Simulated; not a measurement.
# Co3O4 (Fd-3m): phonons up a ladder of methods

Which level is worth its cost for the vibrations of Co3O4 (Fd-3m)?

Method: DFT PBEsol+U, scalar-relativistic, plane waves, PAW; PAW set soft_1, in the first sound run; inputs show where later runs differ.

Most raw output is cut from this account.

The database entry behind the starting cell differs from later determinations by our own check (0.1 to 0.3 % short, probably kX units), so it need not match the best structure at ambient conditions.

In doubt: warnings of the run leave room for a lower electronic state (steps 2, 4, 5, 8, 9), so energies may not be the lowest and differences between runs may mislead.

**1. Set-up**

The structure is cubic, space group Fd-3m (No. 227). Conventional cell: a = 8.065 Å, b = 8.065 Å, c = 8.065 Å, α = 90.00°, β = 90.00°, γ = 90.00°. Co has 6 O at 1.92 Å nearest. Nearest to Co lie 4 O at 1.93 Å. O has 4 Co at 1.92 to 1.93 Å nearest. Farther neighbours and most contacts between anions are not listed.

**2. A magnetic order at the starting cell, 14 atoms**

Phonons depend on the magnetic state, so simple orders are compared first, at the starting cell. This run starts ferromagnetic.

Contents of input.yaml:

```yaml
crystal:
  lattice:
    - [0.0, 4.0325, 4.0325]
    - [4.0325, 0.0, 4.0325]
    - [4.0325, 4.0325, 0.0]
  atoms:
    - { symbol: Co, position: [0.625, 0.625, 0.625] }
    - { symbol: Co, position: [0.125, 0.625, 0.625] }
    - { symbol: Co, position: [0.625, 0.625, 0.125] }
    - { symbol: Co, position: [0.625, 0.125, 0.625] }
    - { symbol: Co, position: [0.0, 0.0, 0.0], spin: 3.0 }
    - { symbol: Co, position: [0.25, 0.25, 0.25], spin: 3.0 }
    - { symbol: O, position: [0.388, 0.388, 0.388] }
    - { symbol: O, position: [0.414, 0.862, 0.862] }
    - { symbol: O, position: [0.388, 0.388, 0.836] }
    - { symbol: O, position: [0.862, 0.414, 0.862] }
    - { symbol: O, position: [0.836, 0.388, 0.388] }
    - { symbol: O, position: [0.862, 0.862, 0.862] }
    - { symbol: O, position: [0.388, 0.836, 0.388] }
    - { symbol: O, position: [0.862, 0.862, 0.414] }
kpoints:
  mp_grid: { grid: [6, 6, 6] }
hamiltonian:
  xc: pbesol
  hubbard:
    sites: [{ species: Co, l: d, u_eff: 3.32 }]
    projectors: ortho-atomic
  pseudopotentials: { kind: paw, paw: { folder: soft_1 }, xc_functional: pbe }
scf:
  occupations: { method: gaussian, width: 0.05 }
  max_iter: 100
output:
  forces: true
  stress: true
  eigenvalues: true
  populations: true
magnetization:
  spin_polarized: true
```

The run is started by

```bash
dft run input.yaml --threads 16 --pin off --max-ram 61440MiB --backend cuda --events-out ev --progress --plain --runs-dir out --max-vram 78GiB
```

Elapsed: 6.6 s, on 1 × NVIDIA GB200 with 16 threads of Arm Neoverse V2, shared host; peak memory 1.6 GiB; 48 s of CPU time.

This step gave:

```
magnetization          : 6.000 μB
absolute magnetization : 6.052 μB
pressure               : -2.281 GPa
gap on the k-mesh      : 1.785 eV
volume per atom        : 9.368 Å³
gap by spin            : 1.927, 1.849 eV
direct gap on mesh     : 1.904 eV
```

At this level the gap is 1.78 eV on the k-mesh of the self-consistent run, which can miss the band edges. The cell carries a net spin moment of 6.00 μB and an absolute one of 6.05 μB.

**3. A magnetic order at the starting cell, 14 atoms (run 2)**

Phonons depend on the magnetic state, so simple orders are compared first, at the starting cell. This run starts antiferromagnetic within the cell.

input.yaml: that of step 2 with these lines changed.

```diff
@@ -11,3 +11,3 @@
     - { symbol: Co, position: [0.0, 0.0, 0.0], spin: 3.0 }
-    - { symbol: Co, position: [0.25, 0.25, 0.25], spin: 3.0 }
+    - { symbol: Co, position: [0.25, 0.25, 0.25], spin: -3.0 }
     - { symbol: O, position: [0.388, 0.388, 0.388] }
```

Wall time 6.2 s (1 × NVIDIA GB200 with 16 threads); peak memory 1.6 GiB; 43 s of CPU time.

The cell carries a net spin moment of 0.00 μB and an absolute one of 5.68 μB, so the moments cancel.

**4. A magnetic order at the starting cell, 28 atoms**

Phonons depend on the magnetic state, so simple orders are compared first, at the starting cell. This run starts antiferromagnetic, q = (0.5, 0.5, 0.5).

System of this step: Co3O4 (Fd-3m). It takes space group Fd-3m (No. 227, cubic). Conventional cell: a = 8.065 Å, b = 8.065 Å, c = 8.065 Å, α = 90.00°, β = 90.00°, γ = 90.00°. Nearest to Co lie 6 O at 1.92 Å. Nearest to Co lie 4 O at 1.93 Å. Nearest to O lie 4 Co at 1.92 to 1.93 Å. Nearest to O lie 4 Co at 1.92 to 1.93 Å. Farther neighbours and most contacts between anions are not listed.

Contents of input.yaml:

```yaml
crystal:
  lattice:
    - [4.0325, 0.0, -4.0325]
    - [4.0325, -4.0325, 0.0]
    - [-4.0325, -4.0325, -8.065]
  atoms:
    - { symbol: Co, position: [0.625, 0.1875, 0.5625] }
    - { symbol: Co, position: [0.625, 0.6875, 0.0625] }
    - { symbol: Co, position: [0.625, 0.4375, 0.8125] }
    - { symbol: Co, position: [0.625, 0.9375, 0.3125] }
    - { symbol: Co, position: [0.125, 0.4375, 0.8125] }
    - { symbol: Co, position: [0.125, 0.9375, 0.3125] }
    - { symbol: Co, position: [0.625, 0.9375, 0.8125] }
    - { symbol: Co, position: [0.625, 0.4375, 0.3125] }
[... 16 atom lines left out ...]
    - { symbol: O, position: [0.388, 0.53, 0.694] }
    - { symbol: O, position: [0.388, 0.03, 0.194] }
    - { symbol: O, position: [0.414, 0.293, 0.431] }
    - { symbol: O, position: [0.414, 0.793, 0.931] }
kpoints:
  mp_grid: { grid: [6, 6, 6] }
hamiltonian:
  xc: pbesol
  hubbard:
    sites: [{ species: Co, l: d, u_eff: 3.32 }]
    projectors: ortho-atomic
  pseudopotentials: { kind: paw, paw: { folder: soft_1 }, xc_functional: pbe }
scf:
  occupations: { method: gaussian, width: 0.05 }
  max_iter: 100
output:
  forces: true
  stress: true
  eigenvalues: true
  populations: true
magnetization:
  spin_polarized: true
```

Wall time 33 s (1 × NVIDIA GB200 with 16 threads); peak memory 6.8 GiB.

At this level the gap is 1.84 eV on the k-mesh of the self-consistent run, which can miss the band edges. The cell carries a net spin moment of 0.00 μB and an absolute one of 12.02 μB, so the moments cancel.

**5. A magnetic order at the starting cell, 28 atoms (run 2)**

Phonons depend on the magnetic state, so simple orders are compared first, at the starting cell. This run starts antiferromagnetic, q = (0.5, 0.5, 0).

Contents of input.yaml:

```yaml
crystal:
  lattice:
    - [4.0325, -4.0325, 0.0]
    - [-4.0325, -4.0325, 0.0]
    - [0.0, 0.0, -8.065]
  atoms:
    - { symbol: Co, position: [0.5, 0.25, 0.875] }
    - { symbol: Co, position: [0.0, 0.75, 0.375] }
    - { symbol: Co, position: [0.75, 0.5, 0.125] }
    - { symbol: Co, position: [0.25, 0.0, 0.625] }
    - { symbol: Co, position: [0.5, 0.75, 0.875] }
    - { symbol: Co, position: [0.0, 0.25, 0.375] }
    - { symbol: Co, position: [0.25, 0.5, 0.125] }
    - { symbol: Co, position: [0.75, 0.0, 0.625] }
[... 16 atom lines left out ...]
    - { symbol: O, position: [0.724, 0.5, 0.888] }
    - { symbol: O, position: [0.224, 0.0, 0.388] }
    - { symbol: O, position: [0.5, 0.224, 0.638] }
    - { symbol: O, position: [0.0, 0.724, 0.138] }
kpoints:
  mp_grid: { grid: [6, 6, 4] }
hamiltonian:
  xc: pbesol
  hubbard:
    sites: [{ species: Co, l: d, u_eff: 3.32 }]
    projectors: ortho-atomic
  pseudopotentials: { kind: paw, paw: { folder: soft_1 }, xc_functional: pbe }
scf:
  occupations: { method: gaussian, width: 0.05 }
  max_iter: 100
output:
  forces: true
  stress: true
  eigenvalues: true
  populations: true
magnetization:
  spin_polarized: true
```

Run time: 41 s. Hardware: 1 × NVIDIA GB200 with 16 threads; peak memory 9.6 GiB.

The cell carries a net spin moment of 0.00 μB and an absolute one of 11.91 μB, so the moments cancel.

**6. Side by side**

Times are for 1 × NVIDIA GB200 with 16 threads of Arm Neoverse V2, shared host. The series side by side:

```csv
no.,k-mesh,magnetization (μB),absolute magnetization (μB),pressure (GPa),gap on the k-mesh (eV),direct gap on mesh (eV),time,memory (GiB)
1,6×6×6,6.000,6.052,-2.281,1.785,1.904,6.6 s,1.6
2,6×6×6,0,5.684,-2.475,1.664,1.664,6.2 s,1.6
3,6×6×6,0,12.02,-2.391,1.844,1.934,33 s,6.8
4,6×6×4,0,11.91,-2.362,1.781,1.852,41 s,9.6
```

**7. The orders compared**

An antiferromagnetic start is carried into the relaxation if it ends more than 3 meV per atom below the ferromagnetic start.

Numbers from this step:

```yaml
start_carried_on: ferromagnetic
```

Orders, by row:

```csv
starting order,atoms,energy from the first start (meV/atom),largest moment (μB),gap on mesh (eV),net moment of the cell (μB),order kept
ferromagnetic,14,0,2.36,1.78,6,yes
antiferromagnetic within the cell,14,-1.8,2.35,1.66,0,yes
"antiferromagnetic, q = (0.5, 0.5, 0.5)",28,-1.6,2.35,1.84,0,yes
"antiferromagnetic, q = (0.5, 0.5, 0)",28,-1.1,2.36,1.78,0,yes
```

The start carried on is the ferromagnetic one.

**8. Bringing the structure to rest**

Harmonic phonons are second derivatives at a point where the forces vanish, and they are wanted at zero stress, so atoms and cell are relaxed first.

System of this step: Co3O4 (Fd-3m). Symmetry: Fd-3m, No. 227, cubic system. The conventional cell has a = 8.065 Å, b = 8.065 Å, c = 8.065 Å, α = 90.00°, β = 90.00°, γ = 90.00°. Co has 6 O at 1.92 Å nearest. Nearest to Co lie 4 O at 1.93 Å. Nearest to O lie 4 Co at 1.92 to 1.93 Å. Farther neighbours and most contacts between anions are not listed.

input.yaml, the sections that differ from step 5:

```yaml
crystal:
  lattice:
    - [0.0, 4.0325, 4.0325]
    - [4.0325, 0.0, 4.0325]
    - [4.0325, 4.0325, 0.0]
  atoms:
    - { symbol: Co, position: [0.625, 0.625, 0.625] }
    - { symbol: Co, position: [0.125, 0.625, 0.625] }
    - { symbol: Co, position: [0.625, 0.625, 0.125] }
    - { symbol: Co, position: [0.625, 0.125, 0.625] }
    - { symbol: Co, position: [0.0, 0.0, 0.0], spin: 2.6 }
    - { symbol: Co, position: [0.25, 0.25, 0.25], spin: 2.6 }
    - { symbol: O, position: [0.388, 0.388, 0.388] }
    - { symbol: O, position: [0.414, 0.862, 0.862] }
    - { symbol: O, position: [0.388, 0.388, 0.836] }
    - { symbol: O, position: [0.862, 0.414, 0.862] }
    - { symbol: O, position: [0.836, 0.388, 0.388] }
    - { symbol: O, position: [0.862, 0.862, 0.862] }
    - { symbol: O, position: [0.388, 0.836, 0.388] }
    - { symbol: O, position: [0.862, 0.862, 0.414] }
kpoints:
  mp_grid: { grid: [6, 6, 6] }
scf:
  occupations: { method: gaussian, width: 0.02 }
relax:
  adjacent_minimum: "off"
  f_tol: 0.005
  max_steps: 80
  cell: { stress_tol: 0.05 }
# hamiltonian, output, magnetization: as in step 5
```

Wall time 6.3 s (1 × NVIDIA GB200 with 16 threads); peak memory 1.1 GiB.

Relaxation path:

```csv
step,energy less that of the first step (eV),largest force component (eV/Å),pressure (GPa),volume (Å³)
1,0.0000,0.2438,-2.28,131.15
2,-0.0226,0.1346,-1.21,130.72
3,-0.0331,0.0028,0.03,130.26
4,-0.0301,0.0028,-0.01,130.26
```

The log counts 1 steps on a newly chosen plane-wave basis, not all of them marked here; energy and pressure can jump at such steps.

The run keeps the 48 symmetry operations that it works with, so distortions that break them were not tested.

```csv
"conventional cell, symmetrised",before,after,change
a (Å),8.065,8.047,-0.2 %
b (Å),8.065,8.047,-0.2 %
c (Å),8.065,8.047,-0.2 %
volume (Å³/atom),9.37,9.30,-0.7 %
```

The atoms that moved most (Å, as changes of fractional coordinates times the final cell):

```csv
atom,dx,dy,dz,length
O13,-0.008,0.008,-0.008,0.014
O11,0.008,-0.008,-0.008,0.014
O9,-0.008,-0.008,0.008,0.014
O7,0.008,0.008,0.008,0.014
O10,0.008,-0.008,0.008,0.014
O8,-0.008,0.008,0.008,0.014
O14,0.008,0.008,-0.008,0.014
O12,-0.008,-0.008,-0.008,0.014
```

The relaxed structure:

```cif
data_structure
_symmetry_space_group_name_H-M 'P 1'
_symmetry_Int_Tables_number 1
_cell_length_a 5.6899
_cell_length_b 5.6899
_cell_length_c 5.6899
_cell_angle_alpha 60.000
_cell_angle_beta 60.000
_cell_angle_gamma 60.000
_cell_volume 130.26
loop_
_atom_site_label
_atom_site_type_symbol
_atom_site_fract_x
_atom_site_fract_y
_atom_site_fract_z
_atom_site_occupancy
Co1 Co 0.62500 0.62500 0.62500 1
Co2 Co 0.12500 0.62500 0.62500 1
Co3 Co 0.62500 0.62500 0.12500 1
Co4 Co 0.62500 0.12500 0.62500 1
Co5 Co 0.00000 0.00000 0.00000 1
Co6 Co 0.25000 0.25000 0.25000 1
O7 O 0.38900 0.38900 0.38900 1
O8 O 0.41700 0.86100 0.86100 1
O9 O 0.38900 0.38900 0.83300 1
O10 O 0.86100 0.41700 0.86100 1
O11 O 0.83300 0.38900 0.38900 1
O12 O 0.86100 0.86100 0.86100 1
O13 O 0.38900 0.83300 0.38900 1
O14 O 0.86100 0.86100 0.41700 1
```

This step gave:

```
absolute magnetization : 6.049 μB
pressure               : -0.007786 GPa
gap on the k-mesh      : 1.804 eV
volume per atom        : 9.304 Å³
gap by spin            : 1.972, 1.903 eV
direct gap on mesh     : 1.920 eV
```

In this step the volume went from 9.37 to 9.30 Å³/atom.

**9. Tight relaxation**

Phonons need a cell at rest on their own settings, so the relaxation is repeated with tight tolerances on forces and stress, using the mesh and the filling of the phonon run that follows.

input.yaml, the sections that differ from step 8:

```yaml
crystal:
  lattice:
    - [0.0, 4.0233852138, 4.0233852138]
    - [4.0233852138, 0.0, 4.0233852138]
    - [4.0233852138, 4.0233852138, 0.0]
  atoms:
    - { symbol: Co, position: [0.625, 0.625, 0.625] }
    - { symbol: Co, position: [0.125, 0.625, 0.625] }
    - { symbol: Co, position: [0.625, 0.625, 0.125] }
    - { symbol: Co, position: [0.625, 0.125, 0.625] }
    - { symbol: Co, position: [0.0, 0.0, 0.0], spin: 2.6 }
    - { symbol: Co, position: [0.25, 0.25, 0.25], spin: 2.6 }
    - { symbol: O, position: [0.3889999647, 0.3889999647, 0.3889999647] }
    - { symbol: O, position: [0.416999894, 0.8610000353, 0.8610000353] }
    - { symbol: O, position: [0.3889999647, 0.3889999647, 0.833000106] }
    - { symbol: O, position: [0.8610000353, 0.416999894, 0.8610000353] }
    - { symbol: O, position: [0.833000106, 0.3889999647, 0.3889999647] }
    - { symbol: O, position: [0.8610000353, 0.8610000353, 0.8610000353] }
    - { symbol: O, position: [0.3889999647, 0.833000106, 0.3889999647] }
    - { symbol: O, position: [0.8610000353, 0.8610000353, 0.416999894] }
kpoints:
  mp_grid: { grid: [8, 8, 8] }
relax:
  adjacent_minimum: "off"
  f_tol: 0.001
  max_steps: 60
  cell: { stress_tol: 0.01 }
# hamiltonian, scf, output, magnetization: as in step 8
```

It took 9.5 s on 1 × NVIDIA GB200 with 16 threads; peak memory 1.3 GiB; 51 s of CPU time.

Little changed from the start: no atom moved by 0.005 Å and no cell edge by 0.1 %.

Numbers from this step:

```yaml
magnetization: 6 μB
pressure: -3.22e-4 GPa
gap_on_the_k_mesh: 1.818 eV
volume_per_atom: 9.303 Å³
gap_by_spin: 1.986, 1.904 eV
direct_gap_on_mesh: 1.917 eV
```

The largest force component left is 0.0050 meV/Å and the pressure is 0.000 GPa, within the tolerances set. The cell now holds 9.30 Å³/atom.

**10. Phonons at this level, U eff Co: 3.32 eV, level PBEsol+U, PAW; PAW set soft 1**

Phonons at the base level, against which the other rungs are read.

Contents of input.yaml:

```yaml
crystal:
  lattice:
    - [0.0, 4.0232847703, 4.0232847703]
    - [4.0232847703, 0.0, 4.0232847703]
    - [4.0232847703, 4.0232847703, 0.0]
  atoms:
    - { symbol: Co, position: [0.625, 0.625, 0.625] }
    - { symbol: Co, position: [0.125, 0.625, 0.625] }
    - { symbol: Co, position: [0.625, 0.625, 0.125] }
    - { symbol: Co, position: [0.625, 0.125, 0.625] }
    - { symbol: Co, position: [0.0, 0.0, 0.0], spin: 2.6 }
    - { symbol: Co, position: [0.25, 0.25, 0.25], spin: 2.6 }
    - { symbol: O, position: [0.3889865967, 0.3889865967, 0.3889865967] }
    - { symbol: O, position: [0.41695979, 0.8610134033, 0.8610134033] }
    - { symbol: O, position: [0.3889865967, 0.3889865967, 0.83304021] }
    - { symbol: O, position: [0.8610134033, 0.41695979, 0.8610134033] }
    - { symbol: O, position: [0.83304021, 0.3889865967, 0.3889865967] }
    - { symbol: O, position: [0.8610134033, 0.8610134033, 0.8610134033] }
    - { symbol: O, position: [0.3889865967, 0.83304021, 0.3889865967] }
    - { symbol: O, position: [0.8610134033, 0.8610134033, 0.41695979] }
kpoints:
  mp_grid: { grid: [8, 8, 8] }
hamiltonian:
  xc: pbesol
  hubbard:
    sites: [{ species: Co, l: d, u_eff: 3.32 }]
    projectors: ortho-atomic
  pseudopotentials: { kind: paw, paw: { folder: soft_1 }, xc_functional: pbe }
scf:
  occupations: { method: gaussian, width: 0.02 }
  convergence: { dr2_threshold: 1.0e-10 }
output:
  eigenvalues: true
  populations: true
magnetization:
  spin_polarized: true
phonons:
  method: dfpt
  dielectric: true
  rigid_motions: translations
```

It took 2.8 min on 1 × NVIDIA GB200 with 16 threads; peak memory 11 GiB; 31 min of CPU time.

Numbers from this step:

```
sum-rule residual before enforcement                    : 2.49e-5 eV/Å²
miss of the charge sum rule                             : 0.007708 e
estimated error of the dielectric tensor                : 0.02190
estimated error of the Born charges                     : 0.08784 e
point group                                             : m-3m
highest optical mode at the zone centre (no LO-TO term) : 696.0 cm⁻¹
lowest optical zone-centre mode                         : 198.1 cm⁻¹
mean high-frequency dielectric constant                 : 8.111
largest Born charge (third of the trace)                : 2.377 e
mean static dielectric constant                         : 11.13
top of the zone-centre spectrum with the field          : 698.3 cm⁻¹
```

Without the LO-TO term. Patterns of degenerate modes are one choice out of their space. Modes at Γ, with each element's share of the kinetic energy; the lowest 24 and highest 6 of 42:

```csv
mode,frequency (cm⁻¹),symmetry,Co %,O %
1,0.0,acoustic,73,27
2,0.0,acoustic,73,27
3,0.0,acoustic,73,27
4,198.1,T2g,92,8
5,198.1,T2g,92,8
6,198.1,T2g,92,8
7,220.6,T1u,88,12
8,220.6,T1u,88,12
9,220.6,T1u,88,12
10,239.5,T2u,76,24
11,239.5,T2u,76,24
12,239.5,T2u,76,24
13,367.6,Eu,95,5
14,367.6,Eu,95,5
15,393.3,T1u,92,8
16,393.3,T1u,92,8
17,393.3,T1u,92,8
18,468.4,T1g,0,100
19,468.4,T1g,0,100
20,468.4,T1g,0,100
21,477.0,A2u,100,0
22,499.4,Eg,0,100
23,499.4,Eg,0,100
24,527.1,Eu,5,95
37,623.3,T2g,4,96
38,664.0,T1u,15,85
39,664.0,T1u,15,85
40,664.0,T1u,15,85
41,678.6,A2u,0,100
42,696.0,A1g,0,100
```

Displacements in mode 5 (198.1 cm⁻¹), the largest set to 1:
```
Co1  0.00  0.00  0.00
Co2  0.00  0.00  0.00
Co3  0.00  0.00  0.00
Co4  0.00  0.00  0.00
Co5 -0.35  0.01  1.00
Co6  0.35 -0.01 -1.00
O7  -0.05 -0.08 -0.17
O8  -0.20  0.17  0.26
O9   0.20  0.16 -0.25
O10  0.05 -0.08  0.17
O11  0.20 -0.17 -0.26
O12  0.05  0.08  0.17
O13 -0.05  0.08 -0.17
O14 -0.20 -0.16  0.25
```

Displacements in mode 25 (527.1 cm⁻¹), the largest set to 1:
```
Co1 -0.01  0.16 -0.15
Co2 -0.01 -0.16  0.15
Co3  0.01 -0.16 -0.15
Co4  0.01  0.16  0.15
Co5  0.00  0.00  0.00
Co6  0.00  0.00  0.00
O7   0.08 -1.00  0.92
O8   0.08  1.00 -0.92
O9  -0.08  1.00  0.92
O10 -0.08 -1.00 -0.92
O11  0.08  1.00 -0.92
O12  0.08 -1.00  0.92
O13 -0.08 -1.00 -0.92
O14 -0.08  1.00  0.92
```

Optical modes at the zone centre, without and with the macroscopic field of the longitudinal modes; each column is sorted by frequency, so a row need not hold one and the same mode. Modes with and without the field, by row:

```csv
rank among optical modes,no field (cm⁻¹),"q along (1, 0, 0) (cm⁻¹)"
1,198.1,198.1
2,198.1,198.1
3,198.1,198.1
4,220.6,220.6
5,220.6,220.6
6,220.6,228
7,239.5,239.5
8,239.5,239.5
9,239.5,239.5
10,367.6,367.6
11,367.6,367.6
12,393.3,393.3
13,393.3,393.3
14,393.3,396
15,468.4,468.4
16,468.4,468.4
17,468.4,468.4
18,477,477
19,499.4,499.4
20,499.4,499.4
21,527.1,527.1
22,527.1,527.1
23,532.9,532.9
24,532.9,532.9
25,532.9,532.9
26,536.6,536.6
27,536.6,536.6
28,536.6,536.6
29,578.9,578.9
30,578.9,578.9
31,578.9,619.5
32,623.3,623.3
33,623.3,623.3
34,623.3,623.3
35,664,664
36,664,664
37,664,678.6
38,678.6,696
39,696,698.3
```

High-frequency dielectric tensor:

```
8.11 0.00 0.00
0.00 8.11 0.00
0.00 0.00 8.11
```

Born charge (rows field, columns displacement) (e), principal values of the symmetric part by kind of site:

```csv
atom,atoms with these values,low,middle,high,mean
Co1,4,1.74,1.74,3.54,2.34
Co5,2,2.38,2.38,2.38,2.38
O7,8,-1.80,-1.80,-1.69,-1.76
```

In full for Co1:

```
2.34 0.60 0.60
0.60 2.34 0.60
0.60 0.60 2.34
```

Transverse modes. Lines of the infrared spectrum (strongest = 100):

```csv
position (cm⁻¹),label,relative intensity
198,T2g,0.0
221,T1u,6.5
240,T2u,0.0
368,Eu,0.0
393,T1u,4.4
468,T1g,0.0
477,A2u,0.0
499,Eg,0.0
527,Eu,0.0
533,T2g,0.0
537,T2u,0.0
579,T1u,100
623,T2g,0.0
664,T1u,36
679,A2u,0.0
696,A1g,0.0
```

Acoustic zeros apart, the lowest mode solved is real, 198 cm⁻¹.

(Continued in part 2 of 2.)

[Logs are printed without paths, hosts, clocks, repeated set-up lines and the standing remarks that a program may print on its own settings, such as how far it seeks lower states.]

[Hosts, paths, dates, database ids (printed as entryN), source tags and the programs' standing remarks are cut or masked in the printed files.]
